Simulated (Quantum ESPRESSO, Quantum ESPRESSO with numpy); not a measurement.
# AgI: band edges against volume, part 2 of 2

How do the gap and the masses of AgI follow its volume? The cell was relaxed beforehand at this level; its volume lies 6.7 % under that of the starting entry.

Quantum ESPRESSO 7.5; DFT LDA, scalar-relativistic, plane waves, GBRV ultrasoft pseudopotentials.

So far, gap (eV): step 4 (band edges, V/V0 = 1) 1.05; step 8 (cell volume +2.0 %) 1.05; step 10 (cell volume -4.0 %) 1.06; step 12 (cell volume +4.0 %) 1.05; step 14 (cell volume -6.0 %) 1.06.

The database entry behind the starting cell differs from later determinations by our own check (about 0.3 % short), so it need not match the best structure at ambient conditions.

## Step 16: Band edges, V/V0 = 1.06

File bands.in:

```
&control
  verbosity = 'high'
   calculation = 'bands'
   prefix = 'x'
   outdir = './tmp'
   pseudo_dir = './pseudo'
/
&system
  nbnd = 21
   ibrav = 0
   nat = 2
   ntyp = 2
   ecutwfc = 40.0
   ecutrho = 240.0
   occupations = 'smearing'
   smearing = 'gaussian'
   degauss = 0.001
/
&electrons
  diago_full_acc = .true.
  diago_thr_init = 1.0d-9
   conv_thr = 1.0d-10
   mixing_beta = 0.7
   electron_maxstep = 100
/
ATOMIC_SPECIES
 Ag    107.8682  Ag.upf
 I     126.9045  I.upf
CELL_PARAMETERS angstrom
     0.000000000    3.224173321    3.224173321
     3.224173321    0.000000000    3.224173321
     3.224173321    3.224173321    0.000000000
ATOMIC_POSITIONS crystal
 Ag     0.000000000   0.000000000   0.000000000
 I      0.750000000   0.750000000   0.750000000
K_POINTS crystal
 106
   0.000000000  0.000000000  0.000000000 1
   0.000000000  0.004105145  0.004105145 1
   0.004105145  0.000000000  0.004105145 1
   0.004105145  0.004105145  0.000000000 1
   0.002902776  0.002902776  0.005805552 1
  -0.002902776  0.002902776  0.000000000 1
   0.002902776  0.005805552  0.002902776 1
  -0.002902776  0.000000000  0.002902776 1
      [... 98 more points cut here ...]
```

Command:

```
$ OMP_NUM_THREADS=1 mpirun -n 4 pw.x -nk 4 -in bands.in > bands.out
```

Elapsed: 9.7 s, on 4 MPI ranks of Arm Neoverse V2, shared host; peak memory 0.18 GiB; 38 s of CPU time.

Principal masses from central differences at 0.008 and 0.03 1/Å; none where several bands meet, where no mass tensor could be fitted or where the gap at the point is too small for a parabola; 0.04 and 0.08 1/Å away from Γ, extrapolated to zero step, since the plane-wave count jumps with k. Band extrema:

| band | point | k1 | k2 | k3 | valleys in the zone | degeneracy | E - E_VBM (eV) | direct gap there (eV) | m1 (m_e) | m2 (m_e) | m3 (m_e) | DOS mass of one valley (m_e) | conductivity mass (m_e) | non-parabolicity (1/eV) |
| --- | --- | --- | --- | --- | --- | --- | --- | --- | --- | --- | --- | --- | --- | --- |
| conduction | Γ | 0 | 0 | 0 | 1 | 1 | 1.047 | 1.047 | 0.137 | 0.137 | 0.137 | 0.137 | 0.137 | - |
| valence | Γ | 0 | 0 | 0 | 1 | 3 | 0 | 1.047 | - | - | - | - | - | - |

The gap is 1.047 eV, -4 meV against the first member of the series.

## Step 17: Cell, V/V0 = 0.91

The cell differs from the one that the last finished run ended in (a 4.560 → 4.334 Å, b 4.560 → 4.334 Å, c 4.560 → 4.334 Å).

File scf.in:

```
&control
   calculation = 'scf'
   prefix = 'x'
   outdir = './tmp'
   pseudo_dir = './pseudo'
   tprnfor = .true.
   tstress = .true.
/
&system
   ibrav = 0
   nat = 2
   ntyp = 2
   ecutwfc = 40.0
   ecutrho = 240.0
   occupations = 'smearing'
   smearing = 'gaussian'
   degauss = 0.001
/
&electrons
   conv_thr = 1.0d-10
   mixing_beta = 0.7
   electron_maxstep = 100
/
ATOMIC_SPECIES
 Ag    107.8682  Ag.upf
 I     126.9045  I.upf
CELL_PARAMETERS angstrom
     0.000000000    3.064292529    3.064292529
     3.064292529    0.000000000    3.064292529
     3.064292529    3.064292529    0.000000000
ATOMIC_POSITIONS crystal
 Ag     0.000000000   0.000000000   0.000000000
 I      0.750000000   0.750000000   0.750000000
K_POINTS automatic
 6 6 6 0 0 0
```

Command:

```
$ OMP_NUM_THREADS=1 mpirun -n 4 pw.x -nk 4 -in scf.in > scf.out
```

The job ended after 3.4 s (4 MPI ranks; peak memory 0.19 GiB).

The pressure is 5.30 GPa.

The run ends at a pressure of 5.30 GPa.

## Step 18: Band edges, V/V0 = 0.91

File bands.in:

```
&control
  verbosity = 'high'
   calculation = 'bands'
   prefix = 'x'
   outdir = './tmp'
   pseudo_dir = './pseudo'
/
&system
  nbnd = 21
   ibrav = 0
   nat = 2
   ntyp = 2
   ecutwfc = 40.0
   ecutrho = 240.0
   occupations = 'smearing'
   smearing = 'gaussian'
   degauss = 0.001
/
&electrons
  diago_full_acc = .true.
  diago_thr_init = 1.0d-9
   conv_thr = 1.0d-10
   mixing_beta = 0.7
   electron_maxstep = 100
/
ATOMIC_SPECIES
 Ag    107.8682  Ag.upf
 I     126.9045  I.upf
CELL_PARAMETERS angstrom
     0.000000000    3.064292529    3.064292529
     3.064292529    0.000000000    3.064292529
     3.064292529    3.064292529    0.000000000
ATOMIC_POSITIONS crystal
 Ag     0.000000000   0.000000000   0.000000000
 I      0.750000000   0.750000000   0.750000000
K_POINTS crystal
 106
   0.000000000  0.000000000  0.000000000 1
   0.000000000  0.003901578  0.003901578 1
   0.003901578  0.000000000  0.003901578 1
   0.003901578  0.003901578  0.000000000 1
   0.002758833  0.002758833  0.005517665 1
  -0.002758833  0.002758833  0.000000000 1
   0.002758833  0.005517665  0.002758833 1
  -0.002758833  0.000000000  0.002758833 1
      [... 98 more points cut here ...]
```

Command:

```
$ OMP_NUM_THREADS=1 mpirun -n 4 pw.x -nk 4 -in bands.in > bands.out
```

Elapsed: 9.5 s, on 4 MPI ranks; peak memory 0.19 GiB; 38 s of CPU time.

Principal masses from central differences at 0.008 and 0.03 1/Å; none where several bands meet, where no mass tensor could be fitted or where the gap at the point is too small for a parabola; 0.04 and 0.08 1/Å away from Γ, extrapolated to zero step, since the plane-wave count jumps with k. Band extrema:

| band | point | k1 | k2 | k3 | valleys in the zone | degeneracy | E - E_VBM (eV) | direct gap there (eV) | m1 (m_e) | m2 (m_e) | m3 (m_e) | DOS mass of one valley (m_e) | conductivity mass (m_e) | non-parabolicity (1/eV) |
| --- | --- | --- | --- | --- | --- | --- | --- | --- | --- | --- | --- | --- | --- | --- |
| conduction | Γ | 0 | 0 | 0 | 1 | 1 | 1.068 | 1.068 | 0.125 | 0.125 | 0.125 | 0.125 | 0.125 | - |
| valence | Γ | 0 | 0 | 0 | 1 | 3 | 0 | 1.068 | - | - | - | - | - | - |

The gap is 1.068 eV, +17 meV against the first member of the series.

## Step 19: Cell, V/V0 = 0.88

The cell differs from the one that the last finished run ended in (a 4.334 → 4.285 Å, b 4.334 → 4.285 Å, c 4.334 → 4.285 Å).

Changes to scf.in since step 17:

```diff
@@ -27,5 +27,5 @@
 CELL_PARAMETERS angstrom
-     0.000000000    3.064292529    3.064292529
-     3.064292529    0.000000000    3.064292529
-     3.064292529    3.064292529    0.000000000
+     0.000000000    3.030242016    3.030242016
+     3.030242016    0.000000000    3.030242016
+     3.030242016    3.030242016    0.000000000
 ATOMIC_POSITIONS crystal
```

Command:

```
$ OMP_NUM_THREADS=1 mpirun -n 4 pw.x -nk 4 -in scf.in > scf.out
```

Wall time 3.3 s (4 MPI ranks); peak memory 0.19 GiB.

The pressure is 7.85 GPa.

The run ends at a pressure of 7.85 GPa.

## Step 20: Band edges, V/V0 = 0.88

File bands.in:

```
&control
  verbosity = 'high'
   calculation = 'bands'
   prefix = 'x'
   outdir = './tmp'
   pseudo_dir = './pseudo'
/
&system
  nbnd = 21
   ibrav = 0
   nat = 2
   ntyp = 2
   ecutwfc = 40.0
   ecutrho = 240.0
   occupations = 'smearing'
   smearing = 'gaussian'
   degauss = 0.001
/
&electrons
  diago_full_acc = .true.
  diago_thr_init = 1.0d-9
   conv_thr = 1.0d-10
   mixing_beta = 0.7
   electron_maxstep = 100
/
ATOMIC_SPECIES
 Ag    107.8682  Ag.upf
 I     126.9045  I.upf
CELL_PARAMETERS angstrom
     0.000000000    3.030242016    3.030242016
     3.030242016    0.000000000    3.030242016
     3.030242016    3.030242016    0.000000000
ATOMIC_POSITIONS crystal
 Ag     0.000000000   0.000000000   0.000000000
 I      0.750000000   0.750000000   0.750000000
K_POINTS crystal
 106
   0.000000000  0.000000000  0.000000000 1
   0.000000000  0.003858224  0.003858224 1
   0.003858224  0.000000000  0.003858224 1
   0.003858224  0.003858224  0.000000000 1
   0.002728176  0.002728176  0.005456353 1
  -0.002728176  0.002728176  0.000000000 1
   0.002728176  0.005456353  0.002728176 1
  -0.002728176  0.000000000  0.002728176 1
      [... 98 more points cut here ...]
```

Command:

```
$ OMP_NUM_THREADS=1 mpirun -n 4 pw.x -nk 4 -in bands.in > bands.out
```

It took 9 s on 4 MPI ranks; peak memory 0.19 GiB; 36 s of CPU time.

Principal masses from central differences at 0.008 and 0.03 1/Å; none where several bands meet, where no mass tensor could be fitted or where the gap at the point is too small for a parabola; 0.04 and 0.08 1/Å away from Γ, extrapolated to zero step, since the plane-wave count jumps with k. Band extrema:

| band | point | k1 | k2 | k3 | valleys in the zone | degeneracy | E - E_VBM (eV) | direct gap there (eV) | m1 (m_e) | m2 (m_e) | m3 (m_e) | DOS mass of one valley (m_e) | conductivity mass (m_e) | non-parabolicity (1/eV) |
| --- | --- | --- | --- | --- | --- | --- | --- | --- | --- | --- | --- | --- | --- | --- |
| conduction | Γ | 0 | 0 | 0 | 1 | 1 | 1.077 | 1.077 | 0.123 | 0.123 | 0.123 | 0.123 | 0.123 | - |
| valence | Γ | 0 | 0 | 0 | 1 | 3 | 0 | 1.077 | - | - | - | - | - | - |

The gap is 1.077 eV, +26 meV against the first member of the series.

## Step 21: The series

This step: DFT LDA, scalar-relativistic, plane waves, GBRV ultrasoft pseudopotentials (Quantum ESPRESSO with numpy post-processing).

Volume imposed; symmetry fixes shape and sites; hole masses are thermal values and scatter by a few per cent. Series, by row:

| V/V0 | strain of the first free axis | strain of the second free axis | pressure (GPa) | volume (Å³/atom) | gap (eV) | VBM | CBM | electron conductivity mass (m_e) | hole conductivity mass (m_e) |
| --- | --- | --- | --- | --- | --- | --- | --- | --- | --- |
| 0.88 | - | - | 7.85 | 27.82 | 1.077 | Γ | Γ | 0.123 | 0.596 |
| 0.91 | - | - | 5.3 | 28.77 | 1.068 | Γ | Γ | 0.125 | 0.625 |
| 0.94 | - | - | 3.19 | 29.72 | 1.061 | Γ | Γ | 0.127 | 0.657 |
| 0.96 | - | - | 1.99 | 30.35 | 1.057 | Γ | Γ | 0.128 | 0.679 |
| 0.98 | - | - | 0.93 | 30.99 | 1.054 | Γ | Γ | 0.13 | 0.699 |
| 1 | - | - | 0 | 31.62 | 1.051 | Γ | Γ | 0.131 | 0.721 |
| 1.02 | - | - | -0.82 | 32.25 | 1.049 | Γ | Γ | 0.133 | 0.742 |
| 1.04 | - | - | -1.55 | 32.88 | 1.048 | Γ | Γ | 0.135 | 0.763 |
| 1.06 | - | - | -2.19 | 33.52 | 1.047 | Γ | Γ | 0.137 | 0.786 |

## Step 22: Summary of results

```
V/V0 = 0.88 : gap 1.077 eV, electron conductivity mass 0.123 mₑ, pressure 7.8 GPa
V/V0 = 0.91 : gap 1.068 eV, electron conductivity mass 0.125 mₑ, pressure 5.3 GPa
V/V0 = 0.94 : gap 1.061 eV, electron conductivity mass 0.127 mₑ, pressure 3.2 GPa
V/V0 = 0.96 : gap 1.057 eV, electron conductivity mass 0.128 mₑ, pressure 2.0 GPa
V/V0 = 0.98 : gap 1.054 eV, electron conductivity mass 0.13 mₑ, pressure 0.9 GPa
V/V0 = 1    : gap 1.051 eV, electron conductivity mass 0.131 mₑ, pressure 0.0 GPa
V/V0 = 1.02 : gap 1.049 eV, electron conductivity mass 0.133 mₑ, pressure -0.8 GPa
V/V0 = 1.04 : gap 1.048 eV, electron conductivity mass 0.135 mₑ, pressure -1.6 GPa
V/V0 = 1.06 : gap 1.047 eV, electron conductivity mass 0.137 mₑ, pressure -2.2 GPa
```

What this shows: A parabola through the 5 volumes nearest rest with the conduction minimum at Γ gives dE_g/dlnV = -0.12 eV at V/V0 = 1, and the pressures give a bulk modulus of 44 GPa there, so the gap moves by 3 meV/GPa. The structure type is kept, and no dislocations or phase changes relieve the strain. Masses in the series are curvatures where the edge is a single band and thermal averages where it is degenerate or crowded, so they are not all alike in kind. Semilocal functionals usually give gaps that are too small, and light masses that are too light along with them. Spin–orbit coupling is left out, which can shift and split bands of the heavier elements.

[Launcher and loader lines and one remark on files are left out of these logs.]

[Logs are printed without paths, hosts, clocks, repeated set-up lines and the standing remarks that a program may print on its own settings, such as how far it seeks lower states.]

[Hosts, paths, dates, database ids (printed as entryN), source tags and the programs' standing remarks are cut or masked in the printed files.]
